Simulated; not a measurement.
# ZnCu2SiS4: which shell does photoemission see at 21.2 and 150 eV? (LDA)

The valence band of ZnCu2SiS4 mixes several shells. Work out by hand which one leads the spectrum's area at each photon energy.

Filled states come from the projected DOS of the program (LDA, plane waves); cross sections σ and asymmetry parameters β are those of free atoms in a Dirac–Hartree–Slater calculation. A shell's area is states × σ × angular factor, which is 1 + β·P₂(cos θ) for linear light, with θ = 10° from the polarisation and P₂ = 0.955.

**At 21.2 eV** (states counted from 11.2 eV below the zero; other shells add 1.8 to the products' sum of 149):

| shell | filled states a cell | cross section (Mb an electron) | β | angular factor | product | share by hand (%) | share in the simulated spectrum (%) |
| --- | --- | --- | --- | --- | --- | --- | --- |
| Zn 3d | 19.81 | 0.394 | 0.01 | 1.01 | 7.9 | 5 | 5 |
| Cu 3d | 39.13 | 0.796 | -0.20 | 0.81 | 25.1 | 17 | 17 |
| S 3p | 38.40 | 1.08 | 1.85 | 2.77 | 115 | 77 | 77 |

**At 150 eV** (states counted from 16.6 eV below the zero; other shells add 3.5 to the products' sum of 60.4):

| shell | filled states a cell | cross section (Mb an electron) | β | angular factor | product | share by hand (%) | share in the simulated spectrum (%) |
| --- | --- | --- | --- | --- | --- | --- | --- |
| Zn 3d | 19.94 | 0.509 | 0.83 | 1.80 | 18.2 | 30 | 30 |
| Cu 3d | 39.32 | 0.438 | 0.89 | 1.85 | 31.9 | 53 | 53 |
| S 3p | 38.63 | 0.0706 | 1.59 | 2.52 | 6.87 | 11 | 11 |

S 3p leads at 21.2 eV and Cu 3d at 150 eV. Between the two energies σ of S 3p changes by a factor 0.065 and that of Cu 3d by 0.55, so their ratio moves 8.4-fold in favour of the second. The simulated spectrum uses the same rule on the energy-resolved DOS, so the two share columns agree within a few points.

Only crystals where the two columns agree within 4 points and the lead is clear are worked in this form. Free-atom cross sections ignore the solid's final states, no escape depth or background enters, and the count of states a shell hangs on the projection.

Cost of the run (SCF, states at listed k-points, bands and DOS, LDA, ZnCu2SiS4, 16 atoms, k-mesh 4×4×4, cutoff 420 eV, dense mesh 6×6×6): 92 s of wall time on 4 threads of Intel Xeon Platinum 8375C at 2.90GHz (Ice Lake), shared host.
